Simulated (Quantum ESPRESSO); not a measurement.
# Bands by layer and vacuum level of monolayer T-MgI2, part 6 of 7

How far below the vacuum do the levels of monolayer T-MgI2 lie, and where along the normal do they sit?

Quantum ESPRESSO 7.5; DFT, PBEsol, plane waves, ultrasoft GBRV pseudopotentials, scalar-relativistic (the session's first sound run).

So far: Set-up; Projected DOS and spectra; Relaxation; Self-consistent run; Planar potential and vacuum level; Bands by layer.

## 7. Bands by layer (continued)

States with weight above 0.08 nearest the zero at K of the zone, within the window kept, -3.7 to 6.4 eV (levels that the program groups as degenerate share a row):

```csv
E (eV),"weight, total","weight, top","weight, middle"
-3.32,1.00,0.28,0.13
-2.65,2.00,0.60,0.28
-2.14,1.00,0.38,0.02
-0.91,2.00,0.64,0.20
4.42,1.00,0.25,0.31
6.32,2.00,0.54,0.53
```

States with weight above 0.08 nearest the zero at Γ of the zone, within the window kept, -3.7 to 6.4 eV (levels that the program groups as degenerate share a row):

```csv
E (eV),"weight, total","weight, top","weight, middle"
-3.24,1.00,0.26,0.29
-0.83,1.00,0.30,0.10
-0.29,2.00,0.67,0.15
0.00,2.00,0.71,0.10
4.11,1.00,0.27,0.14
4.85,1.00,0.27,0.13
5.68,1.00,0.15,0.02
5.91,1.00,0.32,0.03
```

States with weight above 0.08 nearest the zero at M of the zone, within the window kept, -3.7 to 6.4 eV (levels that the program groups as degenerate share a row):

```csv
E (eV),"weight, total","weight, top","weight, middle"
-3.74,1.00,0.29,0.13
-3.13,1.00,0.32,0.10
-1.54,1.00,0.30,0.15
-1.24,1.00,0.32,0.09
-0.85,1.00,0.30,0.12
-0.52,1.00,0.38,0.02
3.60,1.00,0.23,0.24
5.35,1.00,0.30,0.11
5.43,1.00,0.28,0.21
```

## 8. With spin–orbit coupling: self-consistent run

This step: DFT, PBEsol, plane waves, norm-conserving PseudoDojo pseudopotentials, with spin-orbit coupling (Quantum ESPRESSO 7.5).

Spin–orbit coupling splits and shifts levels of heavy atoms, so the bands are solved again with spinors.

scf.in reads:

```
&control
  calculation = 'scf'
  prefix = 'pes'
  outdir = './tmp'
  pseudo_dir = './pp'
  tprnfor = .true.
/
&system
  ibrav = 0
  nat = 3
  ntyp = 2
  ecutwfc = 84.0
  ecutrho = 336.0
  occupations = 'smearing'
  nbnd = 40
  smearing = 'fd'
  degauss = 0.00147
  noncolin = .true.
  lspinorb = .true.
/
&electrons
  conv_thr = 1.8e-08
  mixing_beta = 0.3
  electron_maxstep = 120
  mixing_mode = 'local-TF'
/
ATOMIC_SPECIES
I 126.9045 I.upf
Mg 24.3050 Mg.upf
CELL_PARAMETERS angstrom
 4.084092820 -0.000000000 0.000000000
 -2.042046410 3.536928130 0.000000000
 0.000000000 0.000000000 18.440000000
ATOMIC_POSITIONS crystal
I 0.333333330 0.666666670 0.590738350
Mg 0.000000000 0.000000000 0.500000000
I 0.666666670 0.333333330 0.409261650
K_POINTS automatic
6 6 1 0 0 0
```

Command:

```console
$ OMP_NUM_THREADS=1 mpirun -n 4 pw.x -nk 4 -in scf.in > scf.out
```

The program printed:

```text
[banner, memory and clock lines left out]
Program PWSCF v.7.5 starts

          URL

     Message from routine setup:
     using ibrav=0 with symmetry is DISCOURAGED, use correct ibrav instead

     G-vector sticks info

     bravais-lattice index     =            0
     lattice parameter (alat)  =       7.7178  a.u.
     unit-cell volume          =    1797.5433 (a.u.)^3
     number of atoms/cell      =            3
     number of atomic types    =            2
     number of electrons       =        24.00
     number of Kohn-Sham states=           40
     kinetic-energy cutoff     =      84.0000  Ry
     charge density cutoff     =     336.0000  Ry
     scf convergence threshold =      1.8E-08
     mixing beta               =       0.3000
     number of iterations used =            8  local-TF  mixing
     Exchange-correlation= PBESOL
                           (   1   4  10   8   0   0   0)
     Non magnetic calculation with spin-orbit

     celldm(1)=   7.717817  celldm(2)=   0.000000  celldm(3)=   0.000000
     celldm(4)=   0.000000  celldm(5)=   0.000000  celldm(6)=   0.000000

     crystal axes: (cart. coord. in units of alat)
               a(1) = (   1.000000  -0.000000   0.000000 )
               a(2) = (  -0.500000   0.866025   0.000000 )
               a(3) = (   0.000000   0.000000   4.515079 )

     reciprocal axes: (cart. coord. in units 2 pi/alat)
               b(1) = (  1.000000  0.577350 -0.000000 )
               b(2) = (  0.000000  1.154701 -0.000000 )
               b(3) = ( -0.000000 -0.000000  0.221480 )

     PseudoPot. # 1 for I  read from file:
     ./pp/I.upf
     Pseudo is Norm-conserving + core correction, Zval =  7.0
     Generated using ONCVPSP code by D. R. Hamann
     Using radial grid of 1210 points, 10 beta functions with:
                l(1) =   0
                l(2) =   0
                l(3) =   1
                l(4) =   1
                l(5) =   1
                l(6) =   1
                l(7) =   2
                l(8) =   2
                l(9) =   2
               l(10) =   2

     PseudoPot. # 2 for Mg read from file:
     ./pp/Mg.upf
     Pseudo is Norm-conserving, Zval = 10.0
     Generated using ONCVPSP code by D. R. Hamann
     Using radial grid of 1510 points,  6 beta functions with:
                l(1) =   0
                l(2) =   0
                l(3) =   1
                l(4) =   1
                l(5) =   1
                l(6) =   1

     atomic species   valence    mass     pseudopotential
     I                 7.00   126.90450     I ( 1.00)
     Mg               10.00    24.30500     Mg( 1.00)

     12 Sym. Ops., with inversion, found

   Cartesian axes

     site n.     atom                  positions (alat units)
         1        I      tau(   1) = (  -0.0000000   0.5773503   2.6672301  )
         2        Mg     tau(   2) = (   0.0000000   0.0000000   2.2575393  )
         3        I      tau(   3) = (   0.5000000   0.2886751   1.8478485  )

     number of k points=     7  Fermi-Dirac smearing, width (Ry)=  0.0015
                       cart. coord. in units 2pi/alat
        k(    1) = (   0.0000000   0.0000000   0.0000000), wk =   0.0277778
        k(    2) = (   0.0000000   0.1924501   0.0000000), wk =   0.1666667
        k(    3) = (   0.0000000   0.3849002   0.0000000), wk =   0.1666667
        k(    4) = (   0.0000000  -0.5773503   0.0000000), wk =   0.0833333
        k(    5) = (   0.1666667   0.2886751   0.0000000), wk =   0.1666667
        k(    6) = (   0.1666667   0.4811252   0.0000000), wk =   0.3333333
        k(    7) = (   0.3333333   0.5773503   0.0000000), wk =   0.0555556

     Dense  grid:   186863 G-vectors     FFT dimensions: (  45,  45, 216)

     Initial potential from superposition of free atoms

     starting charge      23.9991, renormalised to      24.0000

     negative rho (up, down):  2.093E-05 0.000E+00
     Starting wfcs are   26 randomized atomic wfcs +   14 random wfcs

     per-process dynamical memory:   275.4 Mb

     Self-consistent Calculation

     iteration #  1     ecut=    84.00 Ry     beta= 0.30
     Davidson diagonalization with overlap
     ethr =  1.00E-02,  avg # of iterations =  8.9

     Threshold (ethr) on eigenvalues was too large:
     Diagonalizing with lowered threshold

     Davidson diagonalization with overlap
     ethr =  1.31E-04,  avg # of iterations =  7.0

     total energy              =    -170.68236858 Ry
     estimated scf accuracy    <       0.03126586 Ry

     iteration #  2     ecut=    84.00 Ry     beta= 0.30
     Davidson diagonalization with overlap
     ethr =  1.30E-04,  avg # of iterations =  1.0

     total energy              =    -170.67399805 Ry
     estimated scf accuracy    <       0.02012356 Ry

     iteration #  3     ecut=    84.00 Ry     beta= 0.30
     Davidson diagonalization with overlap
     ethr =  8.38E-05,  avg # of iterations =  2.4

     total energy              =    -170.67596258 Ry
     estimated scf accuracy    <       0.00087528 Ry

     iteration #  4     ecut=    84.00 Ry     beta= 0.30
     Davidson diagonalization with overlap
     ethr =  3.65E-06,  avg # of iterations =  8.9

     total energy              =    -170.67601024 Ry
     estimated scf accuracy    <       0.00011246 Ry

     iteration #  5     ecut=    84.00 Ry     beta= 0.30
     Davidson diagonalization with overlap
     ethr =  4.69E-07,  avg # of iterations =  2.0

     total energy              =    -170.67603108 Ry
     estimated scf accuracy    <       0.00001689 Ry

     iteration #  6     ecut=    84.00 Ry     beta= 0.30
     Davidson diagonalization with overlap
     ethr =  7.04E-08,  avg # of iterations =  2.0

     total energy              =    -170.67603524 Ry
     estimated scf accuracy    <       0.00000378 Ry

     iteration #  7     ecut=    84.00 Ry     beta= 0.30
     Davidson diagonalization with overlap
     ethr =  1.57E-08,  avg # of iterations =  1.4

     total energy              =    -170.67604191 Ry
     estimated scf accuracy    <       0.00000249 Ry

     iteration #  8     ecut=    84.00 Ry     beta= 0.30
     Davidson diagonalization with overlap
     ethr =  1.04E-08,  avg # of iterations =  6.4

     negative rho (up, down):  2.866E-05 0.000E+00

     total energy              =    -170.67604286 Ry
     estimated scf accuracy    <       0.00000041 Ry

     iteration #  9     ecut=    84.00 Ry     beta= 0.30
     Davidson diagonalization with overlap
     ethr =  1.70E-09,  avg # of iterations =  5.7

     negative rho (up, down):  3.949E-05 0.000E+00

     total energy              =    -170.67604285 Ry
     estimated scf accuracy    <       0.00000016 Ry

     iteration # 10     ecut=    84.00 Ry     beta= 0.30
     Davidson diagonalization with overlap
     ethr =  6.70E-10,  avg # of iterations =  1.9

     negative rho (up, down):  1.288E-05 0.000E+00

     total energy              =    -170.67604273 Ry
     estimated scf accuracy    <       0.00000003 Ry

     iteration # 11     ecut=    84.00 Ry     beta= 0.30
     Davidson diagonalization with overlap
     ethr =  1.05E-10,  avg # of iterations =  2.0

     End of self-consistent calculation

          k = 0.0000 0.0000 0.0000 ( 23429 PWs)   bands (ev):

   -77.4249 -77.4249 -44.5574 -44.5574 -44.2705 -44.2705 -44.2683 -44.2683
   -14.7290 -14.7290 -14.1721 -14.1721  -5.9494  -5.9494  -3.8233  -3.8233
    -3.2822  -3.2822  -2.7217  -2.7217  -2.5683  -2.5683  -2.2677  -2.2677
     1.4917   1.4917   2.2225   2.2225   3.3212   3.3212   3.4204   3.4204
     4.1443   4.1443   4.1627   4.1627   4.2721   4.2721   5.6060   5.6080

          k = 0.0000 0.1925 0.0000 ( 23401 PWs)   bands (ev):

   -77.4249 -77.4249 -44.5575 -44.5575 -44.2707 -44.2707 -44.2683 -44.2683
   -14.5787 -14.5787 -14.0767 -14.0767  -5.8338  -5.8338  -4.2934  -4.2934
    -3.7917  -3.7917  -3.2570  -3.2570  -3.0136  -3.0136  -2.5830  -2.5830
     2.1777   2.1777   2.8047   2.8047   3.4692   3.4692   3.5375   3.5375
     4.0848   4.0848   4.5120   4.5120   4.6267   4.6267   5.0998   5.0999

          k = 0.0000 0.3849 0.0000 ( 23350 PWs)   bands (ev):

   -77.4249 -77.4249 -44.5577 -44.5577 -44.2711 -44.2711 -44.2683 -44.2683
   -14.2244 -14.2244 -13.8903 -13.8903  -5.9874  -5.9874  -5.4653  -5.4653
    -4.3967  -4.3967  -3.6755  -3.6755  -3.4269  -3.4269  -2.8259  -2.8259
     1.4419   1.4419   2.7371   2.7371   3.2364   3.2364   4.1938   4.1938
     4.3968   4.3968   4.9019   4.9019   5.1966   5.1966   5.5635   5.5635

          k = 0.0000-0.5774 0.0000 ( 23352 PWs)   bands (ev):

   -77.4248 -77.4248 -44.5578 -44.5578 -44.2713 -44.2713 -44.2683 -44.2683
[...]
k = 0.1667 0.2887 0.0000 ( 23331 PWs)   bands (ev):

[...]
k = 0.1667 0.4811 0.0000 ( 23392 PWs)   bands (ev):

[...]
-4.6161  -4.6161  -4.2170  -4.2170  -3.6681  -3.6681  -3.1730  -3.1730
     1.6772   1.6772   3.2970   3.2970   3.7037   3.7037   4.0234   4.0234
     4.5111   4.5111   5.3273   5.3273   5.9465   5.9465   6.2886   6.2886

          k = 0.3333 0.5774 0.0000 ( 23379 PWs)   bands (ev):

   -77.4248 -77.4248 -44.5579 -44.5579 -44.2714 -44.2714 -44.2684 -44.2684
   -13.8314 -13.8314 -13.8313 -13.8313  -6.0668  -6.0668  -5.5759  -5.5759
    -5.1436  -5.1436  -4.7553  -4.7553  -3.5672  -3.5672  -3.4197  -3.4197
     1.7875   1.7875   3.6594   3.6594   3.7078   3.7078   5.3976   5.3976
     5.4577   5.4577   5.7384   5.7384   5.8830   5.8830   6.1344   6.1345

     the Fermi energy is    -1.3966 ev

!    total energy              =    -170.67604271 Ry
     estimated scf accuracy    <          6.6E-09 Ry
     smearing contrib. (-TS)   =       0.00000000 Ry
     internal energy E=F+TS    =    -170.67604271 Ry

     The total energy is F=E-TS. E is the sum of the following terms:
     one-electron contribution =    -541.54189138 Ry
     hartree contribution      =     267.93822336 Ry
     xc contribution           =     -31.50111821 Ry
     ewald contribution        =     134.42874352 Ry

     convergence has been achieved in  11 iterations

     Forces acting on atoms (cartesian axes, Ry/au):

     atom    1 type  1   force =     0.00000000    0.00000000    0.00323933
     atom    2 type  2   force =     0.00000000    0.00000000    0.00000000
     atom    3 type  1   force =    -0.00000000    0.00000000   -0.00323933

     Total force =     0.004581     Total SCF correction =     0.000063

     XML data file, charge density, pseudopotentials, collected wavefunctions

                                        0.00s GPU  (     125 calls)
```

The job ended after 87 s (4 MPI ranks of Arm Neoverse V2, shared host; 5.8 min of CPU time).

This step gave:

| Quantity | Value |
| --- | --- |
| free energy | -2322.1659 eV |
| Fermi energy | -1.397 eV |
| gap on the k-mesh | 3.238 eV |

## 9. With spin–orbit coupling: planar potential

pp.x writes the bare plus Hartree potential and average.x takes its planar mean, whose flat part in the vacuum is the vacuum level.

pp.in reads:

```
&inputpp
  prefix = 'pes'
  outdir = './tmp'
  filplot = 'v.dat'
  plot_num = 11
/
```

average.in reads:

```
1
v.dat
1.0
400
3
3.779
```

Command:

```console
$ OMP_NUM_THREADS=1 pp.x -in pp.in > pp.out
$ OMP_NUM_THREADS=1 average.x < average.in > average.out
```

The program printed:

```text
[banner, memory and clock lines left out]
Program POST-PROC v.7.5 starts

          URL

     ./tmp/pes.save/

     IMPORTANT: XC functional enforced from input :
     Exchange-correlation= PBESOL
                           (   1   4  10   8   0   0   0)
     Any further DFT definition will be discarded
     Please, verify this is what you really want

     G-vector sticks info

     Calling punch_plot, plot_num =  11
     Writing data to file  v.dat
     Message from routine chdens:
     namelist plot not found or invalid, exiting
```

Elapsed: 1.7 s, on 1 MPI rank.

Numbers from this step:

```yaml
ionisation_potential_upper_face: 5.924 eV
upper_vacuum_level_less_the_lowest_empty_level_kohn_sham_affinity: 2.686 eV
ionisation_potential_lower_face: 5.924 eV
```

From the valence-band maximum. The planar mean, electrostatic potential by z:

```csv
z (Å),"planar mean, electrostatic potential (eV)"
0.0,5.92
0.5,5.92
1.0,5.92
1.5,5.92
2.0,5.92
2.5,5.92
3.0,5.92
3.5,5.92
4.0,5.92
4.5,5.92
5.0,5.90
5.5,5.80
6.0,5.38
6.5,3.50
7.0,-2.84
7.5,-9.09
8.0,-5.64
8.5,-1.08
9.0,-4.04
9.5,-3.43
10.0,-1.22
10.5,-6.43
11.0,-8.80
11.5,-1.83
12.0,3.88
12.5,5.47
13.0,5.82
13.5,5.90
14.0,5.92
14.5,5.92
15.0,5.92
15.5,5.92
16.0,5.92
16.5,5.92
17.0,5.92
17.5,5.92
18.0,5.92
```

(Part 6 of 7 ends here.)

[Logs are printed without paths, hosts, clocks, repeated set-up lines and the standing remarks that a program may print on its own settings, such as how far it seeks lower states.]

[Hosts, paths, dates, database ids (printed as entryN), source tags and the programs' standing remarks are cut or masked in the printed files.]

[Maps of the electrostatic potential energy from the unnamed code leave out the sawtooth potential of an applied field or a dipole correction, so their vacuum need not be flat; work functions include it.]
